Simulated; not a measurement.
# LiMgVO4 (Cmcm): Li_i (10-fold void), q = −1

Aim: the structure, spin and electronic states of Li_i (10-fold void) in LiMgVO4 (Cmcm) with charge −1. The model is a cell of 56 host atoms with 1 Li put in.

Calculated with an electronic-structure code; plane-wave PAW DFT, PBEsol; relaxation and single points of a defect supercell at fixed charge in a uniform background.

### Step 1. The structure

The cell holds 57 atoms: 9 Li, 8 Mg, 8 V and 32 O. Cell: a = 10.594 Å, b = 8.385 Å, c = 10.248 Å, α = 68.5°, β = 47.4°, γ = 64.1°. It derives from LiMgVO4 (space group Cmcm). Nearest the centre at fractional (0.512, 0.488, 0.488): Li57 at 0.00 Å, V18 at 2.00 Å, V23 at 2.00 Å, O31 at 2.00 Å, O45 at 2.00 Å, Li2 at 2.09 Å, Li7 at 2.09 Å, O52 at 2.18 Å. The cell carries charge −1.

Screening for the image-charge correction: ε∞ = (3.63, 3.69, 3.60), ε0 = (12.15, 8.58, 7.38), computed on the host (DFPT, PBEsol).

The cell's shortest repeat is 8.4 Å.

### Step 2. Geometry, PBEsol

Each atom starts 0.05 Å or so off its site in a random direction: a symmetric start keeps its symmetry, and would miss off-centre moves and Jahn–Teller distortions. Forces are taken at one point at (¼, ¼, ¼). The cell holds 1 electron more than the neutral one, with a uniform background that keeps it neutral on the whole.

A first try with fixed occupations did not converge (60 cycles in all, 33 s). This run has a Fermi–Dirac width of 0.01 eV.

The input, qm1.relax_smeared/input.yaml:

```yaml
crystal:
  lattice:
    - [0.0, 8.5717248, 6.22503206]
    - [5.61714234, 0.0, 6.22503206]
    - [5.61714234, 8.5717248, 0.0]
  atoms:
    - { symbol: Li, position: [0.4561773, 0.2938227, 0.2061773] }
    - { symbol: Li, position: [0.4561773, 0.2938227, 0.7061773] }
    - { symbol: Li, position: [0.9561773, 0.7938227, 0.2061773] }
    - { symbol: Li, position: [0.9561773, 0.7938227, 0.7061773] }
    - { symbol: Li, position: [0.0438227, 0.2061773, 0.2938227] }
    - { symbol: Li, position: [0.0438227, 0.2061773, 0.7938227] }
    - { symbol: Li, position: [0.5438227, 0.7061773, 0.2938227] }
    - { symbol: Li, position: [0.5438227, 0.7061773, 0.7938227] }
    - { symbol: Mg, position: [0.0, 0.5, 0.0] }
    - { symbol: Mg, position: [0.0, 0.5, 0.5] }
    - { symbol: Mg, position: [0.5, 0.0, 0.0] }
    - { symbol: Mg, position: [0.5, 0.0, 0.5] }
    - { symbol: Mg, position: [0.25, 0.75, 0.25] }
    - { symbol: Mg, position: [0.25, 0.75, 0.75] }
    - { symbol: Mg, position: [0.75, 0.25, 0.25] }
    - { symbol: Mg, position: [0.75, 0.25, 0.75] }
    - { symbol: V, position: [0.30234376, 0.44765624, 0.05234376] }
    - { symbol: V, position: [0.30234376, 0.44765624, 0.55234376] }
    - { symbol: V, position: [0.80234376, 0.94765624, 0.05234376] }
    - { symbol: V, position: [0.80234376, 0.94765624, 0.55234376] }
    - { symbol: V, position: [0.19765624, 0.05234376, 0.44765624] }
    - { symbol: V, position: [0.19765624, 0.05234376, 0.94765624] }
    - { symbol: V, position: [0.69765624, 0.55234376, 0.44765624] }
    - { symbol: V, position: [0.69765624, 0.55234376, 0.94765624] }
    - { symbol: O, position: [0.35567399, 0.61446977, 0.38553023] }
    - { symbol: O, position: [0.35567399, 0.61446977, 0.88553023] }
    - { symbol: O, position: [0.85567399, 0.11446977, 0.38553023] }
    - { symbol: O, position: [0.85567399, 0.11446977, 0.88553023] }
    - { symbol: O, position: [0.25754378, 0.99245622, 0.26235582] }
    - { symbol: O, position: [0.25754378, 0.99245622, 0.76235582] }
    - { symbol: O, position: [0.75754378, 0.49245622, 0.26235582] }
    - { symbol: O, position: [0.75754378, 0.49245622, 0.76235582] }
    - { symbol: O, position: [0.24245622, 0.50754378, 0.23764418] }
    - { symbol: O, position: [0.24245622, 0.50754378, 0.73764418] }
    - { symbol: O, position: [0.74245622, 0.00754378, 0.23764418] }
    - { symbol: O, position: [0.74245622, 0.00754378, 0.73764418] }
    - { symbol: O, position: [0.36446977, 0.10567399, 0.39432601] }
    - { symbol: O, position: [0.36446977, 0.10567399, 0.89432601] }
    - { symbol: O, position: [0.86446977, 0.60567399, 0.39432601] }
    - { symbol: O, position: [0.86446977, 0.60567399, 0.89432601] }
    - { symbol: O, position: [0.14432601, 0.88553023, 0.11446977] }
    - { symbol: O, position: [0.14432601, 0.88553023, 0.61446977] }
    - { symbol: O, position: [0.64432601, 0.38553023, 0.11446977] }
    - { symbol: O, position: [0.64432601, 0.38553023, 0.61446977] }
    - { symbol: O, position: [0.48764418, 0.26235582, 0.49245622] }
    - { symbol: O, position: [0.48764418, 0.26235582, 0.99245622] }
    - { symbol: O, position: [0.98764418, 0.76235582, 0.49245622] }
    - { symbol: O, position: [0.98764418, 0.76235582, 0.99245622] }
    - { symbol: O, position: [0.01235582, 0.23764418, 0.00754378] }
    - { symbol: O, position: [0.01235582, 0.23764418, 0.50754378] }
    - { symbol: O, position: [0.51235582, 0.73764418, 0.00754378] }
    - { symbol: O, position: [0.51235582, 0.73764418, 0.50754378] }
    - { symbol: O, position: [0.13553023, 0.39432601, 0.10567399] }
    - { symbol: O, position: [0.13553023, 0.39432601, 0.60567399] }
    - { symbol: O, position: [0.63553023, 0.89432601, 0.10567399] }
    - { symbol: O, position: [0.63553023, 0.89432601, 0.60567399] }
    - { symbol: Li, position: [0.512065, 0.487935, 0.487935] }
  host:
    repeats: [1, 1, 1]
    atoms:
      - { symbol: Li, position: [0.4561773, 0.2938227, 0.2061773] }
      - { symbol: Li, position: [0.4561773, 0.2938227, 0.7061773] }
      # ... 54 more atoms of the perfect host
total_charge: -1
basis:
  ecutwfc: 420
  xc_grid: 2
hamiltonian:
  xc: pbesol
kpoints:
  mp_grid: { grid: [1, 1, 1], shift: [0.25, 0.25, 0.25] }
scf:
  occupations: { method: fermi_dirac, width: 0.01 }
  max_iter: 60
output:
  forces: true
  charged_corrections:
    epsilon: [3.63, 3.69, 3.6]
    static_epsilon: [12.15, 8.58, 7.38]
    defect_position: [0.512065, 0.487935, 0.487935]
relax:
  f_tol: 0.02
  max_steps: 80
  random_displacement: { amplitude: 0.05, seed: 7480 }
checkpoint:
  write: "../qm1.relax_smeared.run"
  compress: false
  write_wavefunctions: true
  write_every: 100000
```

Run with:

```
$ dft run input.yaml --threads 4 --pin off --max-ram 7536MiB --backend cpu --events-out ev --progress --plain --runs-dir out
```

Numbers of over 12 decimals in the logs are rounded to 6 here.

Log:

```text
[... repeated set-up lines and file paths are left out, and long positions are rounded to six places ...]
Engine: dft, aarch64-unknown-linux-gnu
Pseudopotentials: kind: paw
Pseudopotential: Li, paw, valence charge 3, recommended cutoff 420 eV (normal), Li.paw
Pseudopotential: Mg, paw, valence charge 10, recommended cutoff 420 eV (normal), Mg.paw
Pseudopotential: V, paw, valence charge 13, recommended cutoff 420 eV (normal), V.paw
Pseudopotential: O, paw, valence charge 6, recommended cutoff 420 eV (normal), O.paw
Functional definition: PBEsol
  exchange = pbesol_x
  correlation = pbesol_c
Crystal: 57 atoms, lattice volume = 599.453 Å³
Basis set: ecut = 420 eV, 11639 PW (Γ), exchange–correlation on 144×120×144 points (8 copies of the dense FFT grid, shifted against one another)
Bands: 259, of which v1, the nominal top of the filled ones, is band 202 counted from 1 (201 counted from 0)
Symmetry: 1 space group operations
k-points: 1
Non-local potential: Li, projectors of the file, l = 0: 3, l = 1: 2, l = 2: 1
Non-local potential: Mg, projectors of the file, l = 0: 3, l = 1: 2, l = 2: 1
Non-local potential: V, projectors of the file, l = 0: 3, l = 1: 2, l = 2: 3, l = 3: 1
Non-local potential: O, projectors of the file, l = 0: 2, l = 1: 2, l = 2: 1
PAW form: soft (Blöchl's): semilocal exchange-correlation on the pseudo side does not see the compensation charge
PAW frozen core: Mg, regenerated for the run's functional, and the local potential with it (the file was generated under x = pbe(κ = 0.804, μ = 0.219515), c = pbe(β = 0.066725))
PAW frozen core: V, regenerated for the run's functional, and the local potential with it (the file was generated under x = pbe(κ = 0.804, μ = 0.219515), c = pbe(β = 0.066725))
PAW frozen core: O, regenerated for the run's functional, and the local potential with it (the file was generated under x = pbe(κ = 0.804, μ = 0.219515), c = pbe(β = 0.066725))
PAW one-centre angular grid: Li, 110 points (default); XC on 64 Gauss nodes
PAW one-centre angular grid: Mg, 110 points (default); XC on 64 Gauss nodes
PAW one-centre angular grid: V, 590 points (default); XC on 64 Gauss nodes
PAW one-centre angular grid: O, 110 points (default); XC on 64 Gauss nodes
Initial density: superposition of atomic densities (neutral atoms scaled as one to the charged cell's electrons: chi_scale 0, normalization atom), corrected by the library's trained network
Initial wavefunctions: pseudopotential atomic-orbital guess
Functional: x = pbesol(κ = 0.804, μ = 0.123457), c = pbesol(β = 0.046)
SCF iter   1: F=—  HF=-58201.924584 eV  |F-HF|=—  |Δ(HF+E_count)|=         —  Δρ=4.29e-2  dr2=1.67e1  ethr=1.77e-3  ⟨swp⟩=6.0  Hψ=983  notcnv=0  defer=39
preconditioner: auto → Resta (q_TF=auto, 2.555 Å⁻¹)  ε∞=5.4  [insulator: Δε(μ)=0.116 eV  Ē_g=11.675 eV  σ=0.010 eV  W_gap=0.99  n_scr=174 (ndim 8)  ℏωp=24.4 eV  f_vac=0.015  D(μ)=1.23/eV (n_scr^D=0)  ε∞_Penn≈5.4]
SCF iter   2: F=—  HF=-58205.648774 eV  |F-HF|=—  |Δ(HF+E_count)|=    3.72e0  Δρ=6.25e-2  dr2=3.50e1  ethr=1.77e-3  ⟨swp⟩=2.0  Hψ=498  notcnv=0  defer=44
SCF iter   3: F=—  HF=-58203.036995 eV  |F-HF|=—  |Δ(HF+E_count)|=    2.61e0  Δρ=5.07e-2  dr2=2.39e1  ethr=1.77e-3  ⟨swp⟩=2.0  Hψ=415  notcnv=0  defer=44
SCF iter   4: F=—  HF=-58202.181313 eV  |F-HF|=—  |Δ(HF+E_count)|=   8.56e-1  Δρ=4.05e-2  dr2=1.57e1  ethr=1.77e-3  ⟨swp⟩=1.0  Hψ=298  notcnv=0  defer=44
SCF iter   5: F=—  HF=-58201.565176 eV  |F-HF|=—  |Δ(HF+E_count)|=   6.16e-1  Δρ=3.01e-2  dr2=9.99e0  ethr=1.77e-3  ⟨swp⟩=1.0  Hψ=215  notcnv=0  defer=44
SCF iter   6: F=—  HF=-58201.004758 eV  |F-HF|=—  |Δ(HF+E_count)|=   5.60e-1  Δρ=1.80e-2  dr2=3.00e0  ethr=1.77e-3  ⟨swp⟩=2.0  Hψ=313  notcnv=0  defer=41
SCF iter   7: F=—  HF=-58203.156184 eV  |F-HF|=—  |Δ(HF+E_count)|=    2.15e0  Δρ=5.02e-2  dr2=2.44e1  ethr=7.43e-4  ⟨swp⟩=4.0  Hψ=743  notcnv=0  defer=39  recentre
SCF iter   8: F=—  HF=-58201.389271 eV  |F-HF|=—  |Δ(HF+E_count)|=    1.77e0  Δρ=2.57e-2  dr2=6.71e0  ethr=7.43e-4  ⟨swp⟩=3.0  Hψ=500  notcnv=0  defer=44
SCF iter   9: F=—  HF=-58201.174089 eV  |F-HF|=—  |Δ(HF+E_count)|=   2.15e-1  Δρ=1.87e-2  dr2=3.60e0  ethr=7.43e-4  ⟨swp⟩=2.0  Hψ=300  notcnv=0  defer=42
SCF iter  10: F=—  HF=-58201.062853 eV  |F-HF|=—  |Δ(HF+E_count)|=   1.11e-1  Δρ=1.83e-2  dr2=3.62e0  ethr=7.43e-4  ⟨swp⟩=2.0  Hψ=228  notcnv=0  defer=42
SCF iter  11: F=—  HF=-58201.042036 eV  |F-HF|=—  |Δ(HF+E_count)|=   2.08e-2  Δρ=1.64e-2  dr2=2.88e0  ethr=7.43e-4  ⟨swp⟩=1.0  Hψ=217  notcnv=0  defer=42
SCF iter  12: F=—  HF=-58201.009175 eV  |F-HF|=—  |Δ(HF+E_count)|=   3.29e-2  Δρ=1.61e-2  dr2=2.82e0  ethr=7.14e-4  ⟨swp⟩=1.0  Hψ=217  notcnv=0  defer=42
SCF iter  13: F=—  HF=-58200.922406 eV  |F-HF|=—  |Δ(HF+E_count)|=   8.68e-2  Δρ=8.05e-3  dr2=6.22e-1  ethr=6.99e-4  ⟨swp⟩=1.0  Hψ=217  notcnv=0  defer=42
SCF iter  14: F=—  HF=-58200.902851 eV  |F-HF|=—  |Δ(HF+E_count)|=   1.96e-2  Δρ=4.05e-3  dr2=1.26e-1  ethr=1.54e-4  ⟨swp⟩=2.0  Hψ=218  notcnv=0  defer=42
SCF iter  15: F=—  HF=-58200.911106 eV  |F-HF|=—  |Δ(HF+E_count)|=   8.25e-3  Δρ=1.03e-2  dr2=1.16e0  ethr=3.12e-5  ⟨swp⟩=2.0  Hψ=227  notcnv=0  defer=42  recentre
SCF iter  16: F=—  HF=-58200.901943 eV  |F-HF|=—  |Δ(HF+E_count)|=   9.16e-3  Δρ=3.71e-3  dr2=1.24e-1  ethr=3.12e-5  ⟨swp⟩=2.0  Hψ=226  notcnv=0  defer=42
SCF iter  17: F=—  HF=-58200.900453 eV  |F-HF|=—  |Δ(HF+E_count)|=   1.49e-3  Δρ=3.28e-3  dr2=1.14e-1  ethr=3.06e-5  ⟨swp⟩=1.0  Hψ=217  notcnv=0  defer=42
SCF iter  18: F=—  HF=-58200.904790 eV  |F-HF|=—  |Δ(HF+E_count)|=   4.34e-3  Δρ=8.27e-3  dr2=7.34e-1  ethr=2.83e-5  ⟨swp⟩=2.0  Hψ=223  notcnv=0  defer=42  recentre
SCF iter  19: F=—  HF=-58200.898895 eV  |F-HF|=—  |Δ(HF+E_count)|=   5.90e-3  Δρ=2.75e-3  dr2=8.02e-2  ethr=2.83e-5  ⟨swp⟩=1.0  Hψ=217  notcnv=0  defer=42
SCF iter  20: F=—  HF=-58200.897413 eV  |F-HF|=—  |Δ(HF+E_count)|=   1.48e-3  Δρ=1.56e-3  dr2=1.26e-2  ethr=1.98e-5  ⟨swp⟩=1.0  Hψ=298  notcnv=0  defer=42
SCF iter  21: F=—  HF=-58200.896860 eV  |F-HF|=—  |Δ(HF+E_count)|=   5.53e-4  Δρ=8.00e-4  dr2=5.95e-3  ethr=3.12e-6  ⟨swp⟩=1.0  Hψ=217  notcnv=0  defer=42
SCF iter  22: F=—  HF=-58200.897788 eV  |F-HF|=—  |Δ(HF+E_count)|=   9.28e-4  Δρ=1.04e-3  dr2=9.02e-3  ethr=1.47e-6  ⟨swp⟩=1.0  Hψ=217  notcnv=0  defer=42
SCF iter  23: F=—  HF=-58200.897606 eV  |F-HF|=—  |Δ(HF+E_count)|=   1.82e-4  Δρ=4.27e-4  dr2=1.43e-3  ethr=1.47e-6  ⟨swp⟩=1.0  Hψ=217  notcnv=0  defer=42
SCF iter  24: F=—  HF=-58200.897607 eV  |F-HF|=—  |Δ(HF+E_count)|=   1.24e-6  Δρ=3.33e-4  dr2=8.62e-4  ethr=3.54e-7  ⟨swp⟩=1.0  Hψ=217  notcnv=0  defer=42
SCF iter  25: F=—  HF=-58200.897611 eV  |F-HF|=—  |Δ(HF+E_count)|=   3.33e-6  Δρ=3.85e-4  dr2=5.54e-4  ethr=2.13e-7  ⟨swp⟩=1.0  Hψ=217  notcnv=0  defer=42
SCF iter  26: F=—  HF=-58200.897559 eV  |F-HF|=—  |Δ(HF+E_count)|=   5.14e-5  Δρ=1.51e-4  dr2=9.60e-5  ethr=1.37e-7  ⟨swp⟩=1.0  Hψ=217  notcnv=0  defer=42
SCF iter  27: F=—  HF=-58200.897551 eV  |F-HF|=—  |Δ(HF+E_count)|=   8.39e-6  Δρ=9.83e-5  dr2=4.93e-5  ethr=2.38e-8  ⟨swp⟩=1.0  Hψ=217  notcnv=0  defer=42
SCF iter  28: F=—  HF=-58200.897550 eV  |F-HF|=—  |Δ(HF+E_count)|=   5.41e-7  Δρ=6.31e-5  dr2=2.59e-5  ethr=1.22e-8  ⟨swp⟩=1.0  Hψ=217  notcnv=0  defer=42
SCF iter  29: F=—  HF=-58200.897551 eV  |F-HF|=—  |Δ(HF+E_count)|=   1.08e-6  Δρ=6.53e-5  dr2=1.73e-5  ethr=6.42e-9  ⟨swp⟩=2.0  Hψ=218  notcnv=0  defer=42
SCF iter  30: F=-58200.897543 eV  HF=-58200.897550 eV  |F-HF|=6.79e-6  |Δ(HF+E_count)|=   1.25e-6  Δρ=3.16e-5  dr2=7.40e-6  ethr=2.48e-9  ⟨swp⟩=2.0  Hψ=670  notcnv=0
SCF 1 converged in 30 iterations: F = -58200.897543 eV  dr2 = 7.40e-6
  greatest PAW one-centre occupation: 1.000 electrons in one spin orbital (limit 2), on the Li atom at site 56 (counted from 0), in its partial waves of l = 0
relax step   1: F+E_penalty+E_count = -58200.89754328 eV  Δ(F+E_penalty+E_count) = +0.000e0 eV  max|allowed force component| = 5.783e0 eV/Å  Δτ_max = 0.0000 Å  (30 SCF iters, dr2 threshold 1.00e-5 eV, accepted)
[... the SCF cycles and remarks between the steps are left out from here to the last step ...]
relax step   2: F+E_penalty+E_count = -58203.07929486 eV  Δ(F+E_penalty+E_count) = -2.182e0 eV  max|allowed force component| = 3.148e0 eV/Å  Δτ_max = 0.0936 Å  (10 SCF iters, dr2 threshold 1.00e-4 eV, accepted)
relax step   3: F+E_penalty+E_count = -58203.83932857 eV  Δ(F+E_penalty+E_count) = -7.600e-1 eV  max|allowed force component| = 1.225e0 eV/Å  Δτ_max = 0.1753 Å  (9 SCF iters, dr2 threshold 1.00e-4 eV, accepted)
relax step   4: F+E_penalty+E_count = -58204.07081187 eV  Δ(F+E_penalty+E_count) = -2.315e-1 eV  max|allowed force component| = 3.095e-1 eV/Å  Δτ_max = 0.1068 Å  (7 SCF iters, dr2 threshold 1.00e-4 eV, accepted)
relax step   5: F+E_penalty+E_count = -58204.08998203 eV  Δ(F+E_penalty+E_count) = -1.917e-2 eV  max|allowed force component| = 7.990e-2 eV/Å  Δτ_max = 0.0240 Å  (9 SCF iters, dr2 threshold 6.12e-6 eV, accepted)
relax step   6: F+E_penalty+E_count = -58204.09288261 eV  Δ(F+E_penalty+E_count) = -2.901e-3 eV  max|allowed force component| = 2.716e-2 eV/Å  Δτ_max = 0.0096 Å  (9 SCF iters, dr2 threshold 4.08e-7 eV, accepted)
SCF iter   1: F=—  HF=-58204.092602 eV  |F-HF|=—  |Δ(HF+E_count)|=         —  Δρ=5.87e-4  dr2=3.25e-3  ethr=5.77e-6  ⟨swp⟩=4.0  Hψ=482  notcnv=0  defer=42
SCF iter   2: F=—  HF=-58204.092519 eV  |F-HF|=—  |Δ(HF+E_count)|=   8.29e-5  Δρ=2.10e-4  dr2=1.64e-4  ethr=8.03e-7  ⟨swp⟩=1.0  Hψ=298  notcnv=0  defer=42
SCF iter   3: F=—  HF=-58204.092494 eV  |F-HF|=—  |Δ(HF+E_count)|=   2.49e-5  Δρ=1.39e-4  dr2=2.40e-4  ethr=4.06e-8  ⟨swp⟩=2.0  Hψ=405  notcnv=0  defer=42
SCF iter   4: F=—  HF=-58204.092432 eV  |F-HF|=—  |Δ(HF+E_count)|=   6.17e-5  Δρ=4.94e-5  dr2=3.32e-5  ethr=4.06e-8  ⟨swp⟩=1.0  Hψ=217  notcnv=0  defer=42
SCF iter   5: F=—  HF=-58204.093219 eV  |F-HF|=—  |Δ(HF+E_count)|=   7.86e-4  Δρ=3.36e-5  dr2=1.35e-5  ethr=8.23e-9  ⟨swp⟩=1.0  Hψ=217  notcnv=0  defer=42
SCF iter   6: F=—  HF=-58204.093219 eV  |F-HF|=—  |Δ(HF+E_count)|=   2.44e-7  Δρ=2.14e-5  dr2=5.18e-6  ethr=3.34e-9  ⟨swp⟩=1.0  Hψ=217  notcnv=0  defer=42
SCF iter   7: F=—  HF=-58204.093218 eV  |F-HF|=—  |Δ(HF+E_count)|=   1.24e-7  Δρ=6.08e-6  dr2=3.99e-7  ethr=1.28e-9  ⟨swp⟩=1.0  Hψ=217  notcnv=0  defer=42
SCF iter   8: F=-58204.093218 eV  HF=-58204.093218 eV  |F-HF|=5.68e-8  |Δ(HF+E_count)|=   1.51e-8  Δρ=2.55e-6  dr2=6.69e-8  ethr=2.48e-11  ⟨swp⟩=4.0  Hψ=668  notcnv=0
SCF 7 converged in 8 iterations: F = -58204.093218 eV  dr2 = 6.69e-8
relax step   7: F+E_penalty+E_count = -58204.09321835 eV  Δ(F+E_penalty+E_count) = -3.357e-4 eV  max|allowed force component| = 1.553e-2 eV/Å  Δτ_max = 0.0029 Å  (8 SCF iters, accepted)
NSCF: frozen V_eff on 1 k-points
the band table was solved once a step of the walk had ended and its energy, with any forces and stress, was formed, with the checks that follow a solve (975 applications of the Hamiltonian). They found nothing against the state; [...]
SCF converged after 8 iterations
Free energy (F): -58204.093218 eV
Harris-Foulkes:  -58204.093218 eV  (|F-HF|=5.68e-8)
Internal energy: -58204.092604 eV  (E = F + TS)
E sigma→0 (E₀):  -58204.092911 eV
Entropy (-TS):   -0.000614 eV (-0.011 meV/atom)
Fermi energy:    9.032995 eV
--- Per-component energies (eV) ---
  E_band       = -5810.695473
  E_kinetic    = 9135.221441
  E_local      = -35926.839328  (includes V_loc(G=0)·N_el)
  E_nonlocal   = 1632.454277
  E_hartree    = 13560.031931
  E_xc         = -3712.550773
  E_vxc        = -4758.611055  (∫ρ·V_xc dr)
  E_paw        = -15977.095020  (= ΣΔE_a)
  E_vpaw       = -3013.066064  (= ΣTr[D̂ρ^β])
  E_aug_tail   = 0.081099  (compensation charges beyond the density's cutoff)
  E_ewald      = -26918.193776
  E_core_change = 2.797544  (= ΣΔE_core)
  E_smearing   = -0.000614  (= −TS)
  E_closure    = -0.000000  (closes the sum)
  E_deformation_potential = -15.950215  (in the stress; not in F)
  Σ components = -58204.093218   (vs F -58204.093218, Δ=0.00e0)
--- Forces (eV/Å), atoms counted from 1 ---
  atom   1  Li    -0.00009046     0.00095923    -0.00142420
  atom   2  Li    -0.00223972    -0.00412851     0.00318564
  [... 4 atoms left out ...]
  atom   7  Li     0.00229695     0.00476129    -0.00268359
  [... 10 atoms left out ...]
  atom  18  V     -0.00117911    -0.00285204    -0.00212764
  [... 4 atoms left out ...]
  atom  23  V     -0.00016318     0.00658075     0.00260268
  [... 1 atom left out ...]
  atom  25  O     -0.00013964     0.00680624     0.00280056
  [... 5 atoms left out ...]
  atom  31  O      0.00284975     0.00322580     0.00015828
  [... 2 atoms left out ...]
  atom  34  O     -0.00283843    -0.00196620     0.00108018
  [... 10 atoms left out ...]
  atom  45  O      0.00084682     0.00089775     0.00009352
  [... 6 atoms left out ...]
  atom  52  O     -0.00135362    -0.00255987    -0.00252709
  [... 4 atoms left out ...]
  atom  57  Li     0.00188057    -0.00182946     0.00010927
  max |Σ_I F_I| component: 2.31e-5 eV/Å
--- Charged-cell corrections in eV (Makov–Payne, q = -1.000 e, ε = [12.150, 8.580, 7.380]) ---
  F (periodic)     = -58204.093218  (uncorrected; the corrections below are reported, never added to it)
  E_corr1          = +0.266744  (monopole, q²α_M/2ε̄L, of the cell on which ε is isotropic)
  F Makov-Payne    = -58203.826474  (F + E_corr1; no measured alignment; for a localised charge, not one spread in a band: unchecked)
  no potential alignment in this run, which stands beside a crystal: run the host's input off dft write-host-input, and read the two finished runs by dft place-levels (neither reads a slab, a wire or a sheet, whose cell leaves a vacuum)
--- Band table (eV) ---
  k-point 0: bands = ["-66.6744", "-66.6740", "-66.6291", "-66.6281", [... 251 left out ...] "15.5166", "15.6755", "15.8576", "15.9794"]
--- Relaxed structure (7 steps of the walk, 7 accepted, 0 SCFs on fresh bases) ---
  F+E_penalty+E_count = -58204.09321835 eV   max|allowed force component| = 1.553e-2 eV/Å
  atoms:
    - { symbol: Li, position: [0.461474, 0.291129, 0.198437] }
    - { symbol: Li, position: [0.450581, 0.280411, 0.720511] }
    [... 4 atoms left out ...]
    - { symbol: Li, position: [0.548060, 0.720826, 0.280867] }
    [... 10 atoms left out ...]
    - { symbol: V, position: [0.281313, 0.439295, 0.560143] }
    [... 4 atoms left out ...]
    - { symbol: V, position: [0.718717, 0.561093, 0.439582] }
    [... 1 atom left out ...]
    - { symbol: O, position: [0.357417, 0.606694, 0.393079] }
    [... 5 atoms left out ...]
    - { symbol: O, position: [0.751551, 0.497483, 0.265370] }
    [... 2 atoms left out ...]
    - { symbol: O, position: [0.248721, 0.502446, 0.734372] }
    [... 10 atoms left out ...]
    - { symbol: O, position: [0.486094, 0.265264, 0.496939] }
    [... 6 atoms left out ...]
    - { symbol: O, position: [0.514174, 0.735020, 0.502570] }
    [... 4 atoms left out ...]
    - { symbol: Li, position: [0.501667, 0.498137, 0.498694] }
```

Elapsed: 69 s, on 4 threads of Arm Neoverse V1, shared host; peak memory 1.3 GiB.

The steps of the relaxation:

```csv
step,energy less that of the first step (eV),largest force component (eV/Å)
1,0.0000,5.7834
2,-2.1818,3.1483
3,-2.9418,1.2246
4,-3.1733,0.3095
5,-3.1924,0.0799
6,-3.1953,0.0272
7,-3.1957,0.0155
```

The atoms that moved most (Å, from the sites as typed, ahead of the random displacement):

```csv
atom,dx,dy,dz,length
O39,-0.004,0.054,0.225,0.231
O54,0.001,-0.054,-0.225,0.231
V23,0.002,0.112,0.185,0.216
V18,-0.005,-0.113,-0.184,0.216
Li2,0.004,0.076,-0.119,0.141
Li7,0.008,-0.074,0.117,0.138
Li57,0.116,0.004,-0.002,0.116
Li3,-0.008,-0.063,0.090,0.110
```

The largest force component ends at 0.0155 eV/Å, within the tolerance of 0.02 eV/Å. The energy fell by 3.20 eV, counted from the randomly displaced start.

Neighbours of Li57 at the end:

```csv
atom,distance (Å)
O45,2.037
O31,2.038
O34,2.058
O52,2.064
O44,2.145
O25,2.153
V23,2.207
V18,2.208
Li2,2.223
Li7,2.228
```

(Continued in part 2 of 2.)

[Logs are printed without paths, hosts, clocks, repeated set-up lines and the standing remarks that a program may print on its own settings, such as how far it seeks lower states.]

[Hosts, paths, dates, database ids (printed as entryN), source tags and the programs' standing remarks are cut or masked in the printed files.]

[A defect's name tells the site on which it was built; relaxed atoms can leave that site.]

[For some hosts the program warned that the k-mesh of the response run may be too coarse for force constants and the static dielectric constant; such warnings are not shown here.]
